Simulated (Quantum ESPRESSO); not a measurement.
# NaYS2 (R-3m): cell and dielectric tensors by ph.x

Aim: the relaxed cell of NaYS2 (R-3m) and its electronic and static dielectric tensors, which screen a charged defect from its periodic copies.

Method: Quantum ESPRESSO plane-wave DFT, PBEsol, GBRV 1.5 PBEsol potentials, in Quantum ESPRESSO 7.5.

## (1) The structure

The structure is trigonal, space group R-3m (No. 166). The conventional cell has a = 3.976 Å, b = 3.976 Å, c = 19.803 Å, α = 90.00°, β = 90.00°, γ = 120.00°. Nearest to Na lie 6 S at 2.91 Å. Nearest to Y lie 6 S at 2.75 Å. Nearest to S lie 3 Y at 2.75 Å and 3 Na at 2.91 Å. Farther neighbours and most contacts between anions are not listed.

## (2) Relaxing cell and atoms

Linear response needs a structure at rest, so cell and atoms are relaxed first, and a last SCF run takes the basis of the final cell.

File pw.in:

```
&CONTROL
  calculation = 'vc-relax'
  prefix = 'pwscf'
  outdir = './tmp'
  pseudo_dir = './pseudo'
  tprnfor = .true.
  tstress = .true.
  disk_io = 'low'
  nstep = 70
  forc_conv_thr = 0.00019
  etot_conv_thr = 0.0001
/
&SYSTEM
  ibrav = 0
  nat = 4
  ntyp = 3
  ecutwfc = 40
  ecutrho = 324
  nbnd = 20
  occupations = 'fixed'
/
&ELECTRONS
  conv_thr = 4d-09
  electron_maxstep = 100
  mixing_beta = 0.5
/
&IONS
  ion_dynamics = 'bfgs'
/
&CELL
  press_conv_thr = 0.3
/
ATOMIC_SPECIES
Na    22.9898 na_pbesol_v1.5.uspp.F.UPF
Y     88.9058 y_pbesol_v1.4.uspp.F.UPF
S     32.0600 s_pbesol_v1.4.uspp.F.UPF
CELL_PARAMETERS angstrom
   1.9877603000    1.1476340000    6.6008598000
  -1.9877603000    1.1476340000    6.6008598000
   0.0000000000   -2.2952679000    6.6008598000
ATOMIC_POSITIONS crystal
Na     1.0000000000    0.0000000000    0.0000000000
Y      0.5000000000    0.5000000000    0.5000000000
S      0.2429158700    0.2429158700    0.2429158700
S      0.7570841300    0.7570841300    0.7570841300
K_POINTS automatic
8 8 8 0 0 0
```

Launch:

```sh
$ OMP_NUM_THREADS=1 mpirun -n 4 pw.x -nk 4 -in pw.in > pw.out
```

Output:

```text
[shortened: banners, details of potentials and solvers, and blank lines are left out]
     Message from routine setup:
     using ibrav=0 with symmetry is DISCOURAGED, use correct ibrav instead
     K-points division:     npool     =       4
     G-vector sticks info
     bravais-lattice index     =            0
     lattice parameter (alat)  =      13.2064  a.u.
     unit-cell volume          =     609.6994 (a.u.)^3
     number of atoms/cell      =            4
     number of atomic types    =            3
     number of electrons       =        32.00
     number of Kohn-Sham states=           20
     kinetic-energy cutoff     =      40.0000  Ry
     charge density cutoff     =     324.0000  Ry
     scf convergence threshold =      4.0E-09
     mixing beta               =       0.5000
     number of iterations used =            8  plain     mixing
     energy convergence thresh.=      1.0E-04
     force convergence thresh. =      1.9E-04
     press convergence thresh. =      3.0E-01
     Exchange-correlation= SLA  PW   PSX  PSC
                           (   1   4  10   8   0   0   0)
     nstep                     =           70
     crystal axes: (cart. coord. in units of alat)
               a(1) = (   0.284432   0.164217   0.944527 )
               a(2) = (  -0.284432   0.164217   0.944527 )
               a(3) = (   0.000000  -0.328433   0.944527 )
     PseudoPot. # 1 for Na read from file:
     na_pbesol_v1.5.uspp.F.UPF
     Pseudo is Ultrasoft, Zval =  9.0
[...]
PseudoPot. # 2 for Y  read from file:
     y_pbesol_v1.4.uspp.F.UPF
     Pseudo is Ultrasoft + core correction, Zval = 11.0
[...]
PseudoPot. # 3 for S  read from file:
     s_pbesol_v1.4.uspp.F.UPF
     Pseudo is Ultrasoft + core correction, Zval =  6.0
[...]
atomic species   valence    mass     pseudopotential
     Na                9.00    22.98980     Na( 1.00)
     Y                11.00    88.90580     Y ( 1.00)
     S                 6.00    32.06000     S ( 1.00)
     12 Sym. Ops., with inversion, found
     site n.     atom                  positions (alat units)
         1        Na     tau(   1) = (   0.2844317   0.1642167   0.9445271  )
         2        Y      tau(   2) = (   0.0000000   0.0000000   1.4167907  )
[...]
number of k points=    65
                       cart. coord. in units 2pi/alat
        k(    1) = (   0.0000000   0.0000000   0.0000000), wk =   0.0039062
        k(    2) = (   0.0000000  -0.2537298   0.0441138), wk =   0.0234375
[...]
Dense  grid:    60137 G-vectors     FFT dimensions: (  75,  75,  75)
     Smooth grid:    20775 G-vectors     FFT dimensions: (  54,  54,  54)
     starting charge      31.9894, renormalised to      32.0000
     Self-consistent Calculation
     iteration #  1     ecut=    40.00 Ry     beta= 0.50
     total energy              =    -236.34626261 Ry
     estimated scf accuracy    <       0.20030812 Ry
     iteration #  2     ecut=    40.00 Ry     beta= 0.50
[...]
[... 55 further cycles ...]
[...]
total energy              =    -236.39840348 Ry
     estimated scf accuracy    <          1.7E-10 Ry
     iteration # 12     ecut=    40.00 Ry     beta= 0.50
     End of self-consistent calculation
          k = 0.0000 0.0000 0.0000 (  2545 PWs)   bands (ev):
   -44.2585 -35.3872 -16.3567 -16.3455 -16.3455 -15.5220 -15.3443 -15.3443
    -5.7998  -4.8006   2.3772   4.1373   4.1373   5.6324   5.7978   5.7978
[...]
k = 0.0000-0.2563 0.0442 (  2560 PWs)   bands (ev):
   -44.2584 -35.3849 -16.3556 -16.3485 -16.3461 -15.5123 -15.3851 -15.3524
    -5.6761  -4.8297   2.5639   3.9124   4.1832   5.1183   5.6043   5.6816
[...]
[... the bands of further k-points are left out ...]
     highest occupied, lowest unoccupied level (ev):     5.7978    7.9449
!    total energy              =    -236.39840348 Ry
     estimated scf accuracy    <          1.2E-11 Ry
     The total energy is the sum of the following terms:
     one-electron contribution =     -94.89372893 Ry
     hartree contribution      =      58.32664502 Ry
     xc contribution           =     -58.24301001 Ry
     ewald contribution        =    -141.58830956 Ry
     convergence has been achieved in  12 iterations
     Forces acting on atoms (cartesian axes, Ry/au):
     atom    1 type  1   force =     0.00000000    0.00000000   -0.00000000
     atom    2 type  2   force =     0.00000000    0.00000000    0.00000000
[...]
Total force =     0.000240     Total SCF correction =     0.000008
          total   stress  (Ry/bohr**3)                   (kbar)     P=        0.17
   0.00000081  -0.00000000  -0.00000000            0.12       -0.00       -0.00
  -0.00000000   0.00000081  -0.00000000           -0.00        0.12       -0.00
[...]
JOB DONE.
```

Wall time 7.7 min (4 MPI ranks of Arm Neoverse V1, shared host); peak memory 0.68 GiB; 31 min of CPU time.

The volume goes from 90.35 to 88.32 Å³, a change of -2.2 %.

## (3) Response to a field and to displacements

After an SCF run on the relaxed cell, ph.x solves the response to a uniform field (electronic tensor, Born charges) and to each displacement at the zone centre; dynmat.x imposes the sum rule and adds the polar modes' share, which gives the static tensor.

File pw.in:

```
&CONTROL
  calculation = 'scf'
  prefix = 'pwscf'
  outdir = './tmp'
  pseudo_dir = './pseudo'
  tprnfor = .true.
  disk_io = 'low'
/
&SYSTEM
  ibrav = 0
  nat = 4
  ntyp = 3
  ecutwfc = 40
  ecutrho = 324
  nbnd = 20
  occupations = 'fixed'
/
&ELECTRONS
  conv_thr = 4d-09
  electron_maxstep = 100
  mixing_beta = 0.5
/
ATOMIC_SPECIES
Na    22.9898 na_pbesol_v1.5.uspp.F.UPF
Y     88.9058 y_pbesol_v1.4.uspp.F.UPF
S     32.0600 s_pbesol_v1.4.uspp.F.UPF
CELL_PARAMETERS angstrom
   1.9675736838    1.1359792519    6.5855112159
  -1.9675736838    1.1359792519    6.5855112159
   0.0000000000   -2.2719584039    6.5855112157
ATOMIC_POSITIONS crystal
Na     1.0000000000    0.0000000000    0.0000000000
Y      0.5000000000    0.5000000000    0.5000000000
S      0.2425524084    0.2425524084    0.2425524084
S      0.7574475916    0.7574475916    0.7574475916
K_POINTS automatic
8 8 8 0 0 0
```

File ph.in:

```
dielectric tensors
&INPUTPH
  prefix = 'pwscf'
  outdir = './tmp'
  tr2_ph = 1d-15
  epsil = .true.
  trans = .true.
  fildyn = 'dyn'
  alpha_mix(1) = 0.5
/
0.0 0.0 0.0
```

File dynmat.in:

```
&INPUT
  fildyn = 'dyn'
  asr = 'crystal'
  lperm = .true.
/
```

Launch:

```sh
$ OMP_NUM_THREADS=1 mpirun -n 4 pw.x -nk 4 -in pw.in > pw.out
$ OMP_NUM_THREADS=1 mpirun -n 4 ph.x -nk 4 -in ph.in > ph.out
$ OMP_NUM_THREADS=1 dynmat.x -in dynmat.in > dynmat.out
```

Output:

```text
[shortened: banners, details of potentials and solvers, and blank lines are left out]
[banner, memory and clock lines left out]
     ./tmp/pwscf.save/
     IMPORTANT: XC functional enforced from input :
     Exchange-correlation= PBESOL
                           (   1   4  10   8   0   0   0)
     Any further DFT definition will be discarded
     Please, verify this is what you really want
     G-vector sticks info
     Number and degeneracy of irreps per q-point
       N         xq(1)         xq(2)         xq(3)   N irreps
       1   0.000000000   0.000000000   0.000000000       8
        1   2   1   1   1   2   2   2
     Calculation of q =    0.0000000   0.0000000   0.0000000
     dielectric tensors
     bravais-lattice index     =            0
     lattice parameter (alat)  =      13.1646  a.u.
     unit-cell volume          =     595.9897 (a.u.)^3
     number of atoms/cell      =            4
     number of atomic types    =            3
     kinetic-energy cut-off    =      40.0000  Ry
     charge density cut-off    =     324.0000  Ry
     convergence threshold     =      1.0E-15
     beta                      =       0.5000
     number of iterations used =            4
     Exchange-correlation= PBESOL
                           (   1   4  10   8   0   0   0)
     crystal axes: (cart. coord. in units of alat)
               a(1) = (  0.2824  0.1631  0.9453 )
               a(2) = ( -0.2824  0.1631  0.9453 )
               a(3) = (  0.0000 -0.3261  0.9453 )
     Atoms inside the unit cell:
     site n.  atom      mass           positions (alat units)
        1  Na     22.9898   tau(    1) = (    0.28244    0.16307    0.94532  )
        2  Y      88.9058   tau(    2) = (    0.00000    0.00000    1.41799  )
        3  S      32.0600   tau(    3) = (   -0.00000    0.00000    0.68787  )
        4  S      32.0600   tau(    4) = (    0.00000    0.00000    2.14810  )
     Computing dynamical matrix for
                    q = (   0.0000000   0.0000000   0.0000000 )
     13 Sym.Ops. (with q -> -q+G )
     G cutoff = 1422.3289  (  58721 G-vectors)     FFT grid: ( 75, 75, 75)
     G cutoff =  702.3846  (  20265 G-vectors)  smooth grid: ( 54, 54, 54)
     number of k points=    65
                       cart. coord. in units 2pi/alat
        k(    1) = (   0.0000000   0.0000000   0.0000000), wk =   0.0039062
[... left out ...]
     PseudoPot. # 1 for Na read from file:
     na_pbesol_v1.5.uspp.F.UPF
     Pseudo is Ultrasoft, Zval =  9.0
[...]
PseudoPot. # 2 for Y  read from file:
     y_pbesol_v1.4.uspp.F.UPF
     Pseudo is Ultrasoft + core correction, Zval = 11.0
[...]
PseudoPot. # 3 for S  read from file:
     s_pbesol_v1.4.uspp.F.UPF
     Pseudo is Ultrasoft + core correction, Zval =  6.0
[...]
Mode symmetry, D_3d (-3m)  point group:
     Electric field:
     Dielectric constant
     Born effective charges as d Force / d E
     Atomic displacements:
     There are    8 irreducible representations
     Representation     1      1 modes -  To be done
     Representation     2      2 modes -  To be done
     Representation     3      1 modes -  To be done
[... left out ...]
      Ey  (       -0.00000        1.06436        0.00000 )
      Ez  (       -0.00000        0.00000        1.63911 )
           atom    2  Y     Mean Z*:        3.48011
      Ex  (        4.24434       -0.00000       -0.00000 )
      Ey  (       -0.00000        4.24434        0.00000 )
      Ez  (        0.00000        0.00000        1.95165 )
           atom    3  S     Mean Z*:       -2.37160
      Ex  (       -2.65976        0.00000       -0.00000 )
      Ey  (        0.00000       -2.65976        0.00000 )
      Ez  (       -0.00000        0.00000       -1.79527 )
           atom    4  S     Mean Z*:       -2.37160
      Ex  (       -2.65976        0.00000        0.00000 )
      Ey  (        0.00000       -2.65976        0.00000 )
      Ez  (       -0.00000        0.00000       -1.79527 )
          Effective charges Sum: Mean:       -0.00714
             -0.01082       -0.00000       -0.00000
[... left out ...]
          Effective charges (d Force / dE) in cartesian axis with asr applied:
           atom    1  Na    Mean Z*:        1.25773
      E*x (        1.06707        0.00000       -0.00000 )
      E*y (       -0.00000        1.06707       -0.00000 )
      E*z (       -0.00000       -0.00000        1.63905 )
           atom    2  Y     Mean Z*:        3.48190
      E*x (        4.24705       -0.00000       -0.00000 )
      E*y (       -0.00000        4.24705       -0.00000 )
      E*z (        0.00000       -0.00000        1.95160 )
           atom    3  S     Mean Z*:       -2.36981
      E*x (       -2.65706        0.00000       -0.00000 )
      E*y (        0.00000       -2.65706        0.00000 )
      E*z (       -0.00000        0.00000       -1.79533 )
           atom    4  S     Mean Z*:       -2.36981
      E*x (       -2.65706       -0.00000        0.00000 )
      E*y (        0.00000       -2.65706        0.00000 )
      E*z (        0.00000        0.00000       -1.79533 )
     Representation #   1 mode #   1
     Self-consistent Calculation
[... left out ...]
     Self-consistent Calculation
[... left out ...]
     Self-consistent Calculation
[... left out ...]
          Dielectric constant in cartesian axis
          (       5.883120625       0.000000000      -0.000000000 )
          (       0.000000000       5.883120430      -0.000000025 )
          (      -0.000000000      -0.000000025       4.450291928 )
[... left out ...]
     freq (    1) =      -0.263601 [THz] =      -8.792770 [cm-1]
     freq (    2) =       0.517498 [THz] =      17.261891 [cm-1]
     freq (    3) =       0.517498 [THz] =      17.261892 [cm-1]
     freq (    4) =       4.002869 [THz] =     133.521326 [cm-1]
     freq (    5) =       4.002869 [THz] =     133.521328 [cm-1]
     freq (    6) =       5.528508 [THz] =     184.411165 [cm-1]
     freq (    7) =       6.045727 [THz] =     201.663733 [cm-1]
     freq (    8) =       6.045727 [THz] =     201.663737 [cm-1]
     freq (    9) =       6.459254 [THz] =     215.457527 [cm-1]
     freq (   10) =       6.459254 [THz] =     215.457532 [cm-1]
     freq (   11) =       8.083587 [THz] =     269.639422 [cm-1]
     freq (   12) =       8.153000 [THz] =     271.954802 [cm-1]
[... left out ...]
     freq (   1-   1) =         -8.8  [cm-1]   --> A_2u L_2'       I
     freq (   2-   3) =         17.3  [cm-1]   --> E_u  L_3'       I
     freq (   4-   5) =        133.5  [cm-1]   --> E_u  L_3'       I
     freq (   6-   6) =        184.4  [cm-1]   --> A_2u L_2'       I
     freq (   7-   8) =        201.7  [cm-1]   --> E_u  L_3'       I
     freq (   9-  10) =        215.5  [cm-1]   --> E_g  L_3        R
     freq (  11-  11) =        269.6  [cm-1]   --> A_2u L_2'       I
     freq (  12-  12) =        272.0  [cm-1]   --> A_1g L_1        R
```

Run time: 41 min. Hardware: 4 MPI ranks; peak memory 1 GiB.

dynmat.x ends with

```
# mode   [cm-1]    [THz]      IR
    1     -0.00   -0.0000    0.0000
    2      0.00    0.0000    0.0000
    3      0.00    0.0000    0.0000
    4    131.42    3.9400    0.0141
    5    131.42    3.9400    0.0141
    6    184.49    5.5310    4.9900
    7    201.84    6.0509   15.9703
    8    201.84    6.0509   15.9703
    9    215.46    6.4593    0.0000
   10    215.46    6.4593    0.0000
   11    269.65    8.0840    3.3333
   12    271.95    8.1530    0.0000

Electronic dielectric permittivity tensor (relative, adimensional)
         5.883121    0.000000   -0.000000
         0.000000    5.883120   -0.000000
        -0.000000   -0.000000    4.450292

 ... with zone-center polar mode contributions
        15.370057   -0.000000    0.000000
        -0.000000   15.370057   -0.000000
         0.000000   -0.000000    9.097765
```

Electronic dielectric tensor:

```
5.88 0.00 0.00
0.00 5.88 0.00
0.00 0.00 4.45
```

Static dielectric tensor:

```
15.37  0.00  0.00
 0.00 15.37  0.00
 0.00  0.00  9.10
```

Optical modes at the zone centre without the long-range field (cm⁻¹): 131, 131, 184, 202, 202, 215, 215, 270, 272.

## (4) What came out

| Property | Result |
| --- | --- |
| electronic dielectric constant, mean | 5.41 |
| static dielectric constant, mean | 13.28 |
| lowest optical mode | 131 cm⁻¹ |
| highest optical mode without the long-range field | 272 cm⁻¹ |

**Reading.** The electrons alone screen by 5.41 on average and the ions raise this to 13.28, so the ions give 59 % of the static constant. The static tensor is anisotropic, from 9.10 to 15.37. All optical modes are real, so the cell is stable against zone-centre distortions; other wavevectors weren't tested. A semilocal functional tends to give too large an electronic constant, the mesh wasn't converged for it, and all is harmonic and at 0 K.

[Logs are printed without paths, hosts, clocks, repeated set-up lines and the standing remarks that a program may print on its own settings, such as how far it seeks lower states.]

[Hosts, paths, dates, database ids (printed as entryN), source tags and the programs' standing remarks are cut or masked in the printed files.]
